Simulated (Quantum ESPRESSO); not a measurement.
## Bands by layer and vacuum level of bilayer T-HfS2

How far below the vacuum do the levels of bilayer T-HfS2 lie, and where along the normal do they sit?

Main program and level: Quantum ESPRESSO 7.5; DFT, PBEsol, plane waves, ultrasoft GBRV pseudopotentials, scalar-relativistic, in the first sound run; inputs show where later runs differ.

Most raw output is cut from this account.

### Step 1. Starting point

The cell holds 6 atoms: 4 S and 2 Hf. Its edges and angles: a = 3.640 Å, b = 3.640 Å, c = 23.914 Å, α = 90.0°, β = 90.0°, γ = 120.0°. It derives from HfS2. How the cell was made: sheets cut from a layered crystal; 2 sheets. Regions: L1, 1 atom (1 S); L2, 1 atom (1 Hf); L3, 1 atom (1 S); rest, 3 atoms (2 S and 1 Hf). Vacuum lies along c.

### Step 2. Relaxing the atoms

Levels and vacuum steps follow bond lengths, so the atoms are relaxed first. A dispersion term is on, which sets the spacing of the sheets.

relax.in reads:

```
&control
  calculation = 'relax'
  prefix = 'pes'
  outdir = './tmp'
  pseudo_dir = './pp'
  tprnfor = .true.
  nstep = 45
  forc_conv_thr = 0.00117
/
&system
  ibrav = 0
  nat = 6
  ntyp = 2
  ecutwfc = 40.0
  ecutrho = 200.0
  occupations = 'smearing'
  nbnd = 32
  smearing = 'fd'
  degauss = 0.00147
  vdw_corr = 'dft-d3'
  dftd3_version = 4
/
&electrons
  conv_thr = 3.6e-08
  mixing_beta = 0.3
  electron_maxstep = 120
  mixing_mode = 'local-TF'
/
&ions
/
ATOMIC_SPECIES
S 32.0600 s_pbesol_v1.4.uspp.F.UPF
Hf 178.4900 hf_pbesol_v1.uspp.F.UPF
CELL_PARAMETERS angstrom
 3.639664180 0.000000000 0.000000000
 -1.819832090 3.152041641 0.000000000
 0.000000000 0.000000000 23.914368684
ATOMIC_POSITIONS crystal
S 0.333333333 0.666666667 0.686381016
Hf 0.000000000 0.000000000 0.626609290
S 0.666666667 0.333333333 0.566837563
S 0.333333333 0.666666667 0.433162437
Hf 0.000000000 0.000000000 0.373390710
S 0.666666667 0.333333333 0.313618984
K_POINTS automatic
6 6 1 0 0 0
```

Started as:

```
$ OMP_NUM_THREADS=1 mpirun -n 4 pw.x -nk 4 -in relax.in > relax.out
```

Elapsed: 8.5 min, on 4 MPI ranks of Arm Neoverse V1, shared host.

Relaxation path:

```
step  energy less that of the first step (eV)  largest force (eV/Å)
   1                                   0.0000                0.1216
   2                                  -0.0007                0.1046
   3                                  -0.0013                0.0866
   4                                  -0.0022                0.0626
   5                                  -0.0031                0.0651
   6                                  -0.0043                0.1067
   7                                  -0.0058                0.1576
   8                                  -0.0080                0.2164
   9                                  -0.0115                0.2801
  10                                  -0.0180                0.3312
  11                                  -0.0297                0.3304
  12                                  -0.0374                0.2433
  13                                  -0.0453                0.1635
  14                                  -0.0494                0.0159
  15                                  -0.0494                0.0019
```

The atoms that moved most (Å):

```
atom     dx     dy      dz  length
  S1  0.000  0.000  -0.246   0.246
  S6  0.000  0.000   0.246   0.246
 Hf5  0.000  0.000   0.235   0.235
 Hf2  0.000  0.000  -0.235   0.235
  S4  0.000  0.000   0.224   0.224
  S3  0.000  0.000  -0.224   0.224
```

The relaxed structure:

```cif
data_structure
_symmetry_space_group_name_H-M 'P 1'
_symmetry_Int_Tables_number 1
_cell_length_a 3.6397
_cell_length_b 3.6397
_cell_length_c 23.9144
_cell_angle_alpha 90.000
_cell_angle_beta 90.000
_cell_angle_gamma 120.000
_cell_volume 274.35
loop_
_atom_site_label
_atom_site_type_symbol
_atom_site_fract_x
_atom_site_fract_y
_atom_site_fract_z
_atom_site_occupancy
S1 S 0.33333 0.66667 0.67610 1
Hf2 Hf 0.00000 0.00000 0.61680 1
S3 S 0.66667 0.33333 0.55749 1
S4 S 0.33333 0.66667 0.44251 1
Hf5 Hf 0.00000 0.00000 0.38320 1
S6 S 0.66667 0.33333 0.32390 1
```

A gap read on the k-mesh alone can miss the band edges.

This step gave:

```
free energy       : -5631.6297 eV
Fermi energy      : 0.6415 eV
gap on the k-mesh : 1.243 eV
```

The relaxation ends 8.2 meV an atom lower, with a largest force of 0.0019 eV/Å.

### Step 3. Self-consistent run

The self-consistent run comes first.

scf.in reads:

```
&control
  calculation = 'scf'
  prefix = 'pes'
  outdir = './tmp'
  pseudo_dir = './pp'
  tprnfor = .true.
/
&system
  ibrav = 0
  nat = 6
  ntyp = 2
  ecutwfc = 40.0
  ecutrho = 200.0
  occupations = 'smearing'
  nbnd = 33
  smearing = 'fd'
  degauss = 0.00147
/
&electrons
  conv_thr = 3.6e-08
  mixing_beta = 0.3
  electron_maxstep = 120
  mixing_mode = 'local-TF'
/
ATOMIC_SPECIES
S 32.0600 s_pbesol_v1.4.uspp.F.UPF
Hf 178.4900 hf_pbesol_v1.uspp.F.UPF
CELL_PARAMETERS angstrom
 3.639663910 0.000000000 0.000000000
 -1.819831950 3.152039930 0.000000000
 0.000000000 0.000000000 23.914368010
ATOMIC_POSITIONS crystal
S 0.333333330 0.666666670 0.676103080
Hf 0.000000000 0.000000000 0.616802370
S 0.666666670 0.333333330 0.557486840
S 0.333333330 0.666666670 0.442513160
Hf 0.000000000 0.000000000 0.383197630
S 0.666666670 0.333333330 0.323896920
K_POINTS automatic
12 12 1 0 0 0
```

Started as:

```
$ OMP_NUM_THREADS=1 mpirun -n 4 pw.x -nk 4 -in scf.in > scf.out
```

Run time: 75 s. Hardware: 4 MPI ranks.

This step gave:

| Item | Value |
| --- | --- |
| free energy | -5630.2165 eV |
| Fermi energy | 0.6020 eV |
| gap on the k-mesh | 1.250 eV |

### Step 4. Planar potential and vacuum level

pp.x writes the bare plus Hartree potential and average.x takes its planar mean, whose flat part in the vacuum is the vacuum level.

pp.in reads:

```
&inputpp
  prefix = 'pes'
  outdir = './tmp'
  filplot = 'v.dat'
  plot_num = 11
/
```

average.in reads:

```
1
v.dat
1.0
400
3
3.779
```

Started as:

```
$ OMP_NUM_THREADS=1 pp.x -in pp.in > pp.out
$ OMP_NUM_THREADS=1 average.x < average.in > average.out
```

Run time: 2.8 s. Hardware: 1 MPI rank.

This step gave:

- ionisation potential, upper face: 6.410 eV
- upper vacuum level less the lowest empty level (Kohn–Sham affinity): 5.16 eV
- ionisation potential, lower face: 6.410 eV

The planar mean, electrostatic potential oscillates, so the rows of the table below give means over windows of 1 Å about each position, cut where the curve ends. Its maxima inside the range that stand out by 2 % of the span (Å: eV): 9.1: -4.59, 12.0: 5.41, 14.8: -4.59. Its minima: 7.8: -9.42, 10.5: -9.47, 13.4: -9.47, 16.1: -9.42.

From the valence-band maximum. The planar mean, electrostatic potential by z; means over each step:

```
z (Å)  planar mean, electrostatic potential (eV)
    0                                       6.41
    1                                       6.41
    2                                       6.41
    3                                       6.41
    4                                       6.41
    5                                       6.40
    6                                       6.17
    7                                       1.39
    8                                      -7.65
    9                                      -4.94
   10                                      -6.61
   11                                      -3.10
   12                                       4.88
   13                                      -4.22
   14                                      -6.24
   15                                      -4.96
   16                                      -7.69
   17                                       2.38
   18                                       6.23
   19                                       6.40
   20                                       6.41
   21                                       6.41
   22                                       6.41
   23                                       6.41
```

### Step 5. Bands by layer

The bands are solved at chosen points on the fixed potential, and their plane-wave coefficients give each state's share by layer.

bands.in, as its differences from scf.in of step 3:

```diff
@@ -1,3 +1,3 @@
 &control
-  calculation = 'scf'
+  calculation = 'bands'
   prefix = 'pes'
@@ -5,3 +5,3 @@
   pseudo_dir = './pp'
-  tprnfor = .true.
+  verbosity = 'high'
 /
@@ -23,2 +23,3 @@
   mixing_mode = 'local-TF'
+  diago_full_acc = .true.
 /
@@ -38,3 +39,12 @@
 S 0.666666670 0.333333330 0.323896920
-K_POINTS automatic
-12 12 1 0 0 0
+K_POINTS crystal
+48
+ 0.33333333 0.33333333 0.00000000 1
+ 0.31666667 0.31666667 0.00000000 1
+ 0.30000000 0.30000000 0.00000000 1
+ 0.28333333 0.28333333 0.00000000 1
+ 0.26666667 0.26666667 0.00000000 1
+ 0.25000000 0.25000000 0.00000000 1
+ ! [... 40 more points ...]
+ 0.36666667 0.26666667 0.00000000 1
+ 0.35000000 0.30000000 0.00000000 1
```

Started as:

```
$ OMP_NUM_THREADS=1 mpirun -n 4 pw.x -nk 4 -in bands.in > bands.out
```

Wall time 91 s (4 MPI ranks); 6.1 min of CPU time.

A(k,E), total over k along the path and E. Zero: valence-band maximum.

Ten even steps from '0' (0.04 eV⁻¹) to '9' (5.64 eV⁻¹), each cell a mean:
```
011234455454344444310000001110
001122211110001111111122211100
444433332100000012456777777544
554321113321112345532111112455
444555443234444442100000000134
112234456777677521000000013321
000000001123432233332211231000
000000000000100000112233200000
000000000011211100000000000000
000000122358986432210000000000
000134335663236665543333211000
334432344432223422356655654433
986556544111111143223444466789
335776554333443346766777788533
245444555566666554554444433542
975456654332222345543222223469
444442222221112222233110012344
000000000011111000001333333200
000000000000000000000011100000
000000000000000000000000000000
000000000000000000000000000000
000000000000000000000000000000
```
Columns: k along the path (Å⁻¹) from 0 to 2.72; rows upwards: E (eV) from -7.29 to 5.37.

A(k,E), top over k along the path and E. Zero: valence-band maximum.

Ten even steps from '_' (0.01 eV⁻¹) to '@' (1.82 eV⁻¹), each cell a mean:
```
__..::--====++++++++==------========--::__________........__
__......::--::........______....::........::::--::::......__
++++++++++======::..____________..--==**%%@@@@@@@@@@@@##++++
##**++--::......----::......::--==****==--........::--++**##
====++++**++++==------========++++--..______________..::====
..::::::--==++**##%%%%%%##%%%%++::....____________..----::::
______________......::--====--::--====--::::....::--::______
________________________..__________....::::----::__________
____________________..........______________________________
____________..::::--==######++--::::....____________________
______..::------==++++--::::++++++++==------::::::....______
::--==--::..::==--==--::::::::==::::--==++++++++++======--::
@@%%**++++++====--..............--::::::----======++****%%@@
----++****++++++==----======----==**********########%%++----
::==++====++++++++**************++==++++==========----====::
%%**++==++****++====--::::::----==++++--::::::::::::--==**%%
----==----::..::::::::::..::::::::::::----..______....------
____________________..........__________..------------..____
______________________________________________....__________
____________________________________________________________
____________________________________________________________
____________________________________________________________
```
Columns: k along the path (Å⁻¹) from 0 to 2.72; rows upwards: E (eV) from -7.29 to 5.37.

A(k,E), middle over k along the path and E. Zero: valence-band maximum.

Ten even steps from '0' (0.01 eV⁻¹) to '9' (2.40 eV⁻¹), each cell a mean:
```
001222333321112222210000000000
000001111000000011000000000000
221111221000000011233222222222
322211012321112333210000001123
222333322223333321000000000122
011122334444344311000000002210
000000000012221122222111221000
000000000000000000011222100000
000000000011211000000000000000
000000122359996432210000000000
000134335673236665543333211000
334432344422222422355555544433
875555444100100133223333456678
234665553333333346656677777532
234433334454445433333333333432
974456543211111234443222223469
455542222211111222233110012344
000000000011111000001333333210
000000000000000000000011100000
000000000000000000000000000000
000000000000000000000000000000
000000000000000000000000000000
```
Columns: k along the path (Å⁻¹) from 0 to 2.72; rows upwards: E (eV) from -7.29 to 5.37.

Peaks of A(k,E) at the labelled points: for each region the eleven nearest the zero at most, each over 6 % of that point's highest, and the highest may be left out; weight and spread sum the levels within three half widths or 0.3 eV, so near peaks share levels. Peaks of the spectral function, the first 40 of 57 rows:

```
point  weight on  E (eV)  A (1/eV)  weight near the peak  rms spread of levels (eV)
    K      total   -3.67     6.739                     6                      0.178
    K      total   -1.93     6.424                     6                      0.163
    K      total   -1.73     6.161                     6                      0.163
    K      total    2.69     3.094                     2                      0.077
    K      total    3.63     5.243                     4                      0.102
    K        top   -3.49     1.928                 1.759                      0.184
    K        top   -1.93     2.062                 1.843                      0.159
    K        top    2.69     1.185                 0.766                      0.077
    K        top    3.63      2.03                 1.551                      0.102
    K     middle   -3.69     3.186                 2.483                      0.149
    K     middle   -1.91     2.301                 2.313                      0.167
    K     middle   -1.69     2.463                 2.313                      0.167
    K     middle    2.67     0.725                 0.468                      0.077
    K     middle    3.63     1.182                 0.898                      0.102
    Γ      total   -4.51     1.805                     1                          0
    Γ      total   -3.73     1.987                     1                          0
    Γ      total   -2.75     6.489                     4                      0.018
    Γ      total   -1.31     1.967                     1                          0
    Γ      total   -0.09     7.195                     5                      0.075
    Γ      total    2.01     6.574                     4                       0.02
    Γ      total    2.85     3.378                     2                      0.053
    Γ      total    5.43     2.775                     3                      0.226
    Γ        top   -4.51     0.555                 0.301                          0
    Γ        top   -3.73     0.737                 0.384                          0
    Γ        top   -2.75     2.147                 1.323                      0.018
    Γ        top   -1.31     0.631                 0.325                          0
    Γ        top   -0.09     1.959                 1.355                      0.076
    Γ        top    2.01     2.486                 1.528                       0.02
    Γ        top    2.85     1.035                 0.595                      0.053
    Γ     middle   -4.51     0.695                 0.397                          0
    Γ     middle   -3.73     0.512                 0.233                          0
    Γ     middle   -2.75     2.195                 1.354                      0.018
    Γ     middle   -1.31     0.704                 0.349                          0
    Γ     middle   -0.07     3.278                 2.289                      0.074
    Γ     middle    2.01     1.597                 0.945                       0.02
    Γ     middle    2.87     1.304                 0.808                      0.053
    M      total   -4.87     3.143                     2                      0.045
    M      total   -3.35     2.245                     2                       0.23
    M      total   -2.37     5.381                     5                      0.238
    M      total   -1.57     2.789                     3                      0.234
```

(Continued in part 2 of 2.)

[Logs are printed without paths, hosts, clocks, repeated set-up lines and the standing remarks that a program may print on its own settings, such as how far it seeks lower states.]

[Hosts, paths, dates, database ids (printed as entryN), source tags and the programs' standing remarks are cut or masked in the printed files.]

[Maps of the electrostatic potential energy from the unnamed code leave out the sawtooth potential of an applied field or a dipole correction, so their vacuum need not be flat; work functions include it.]
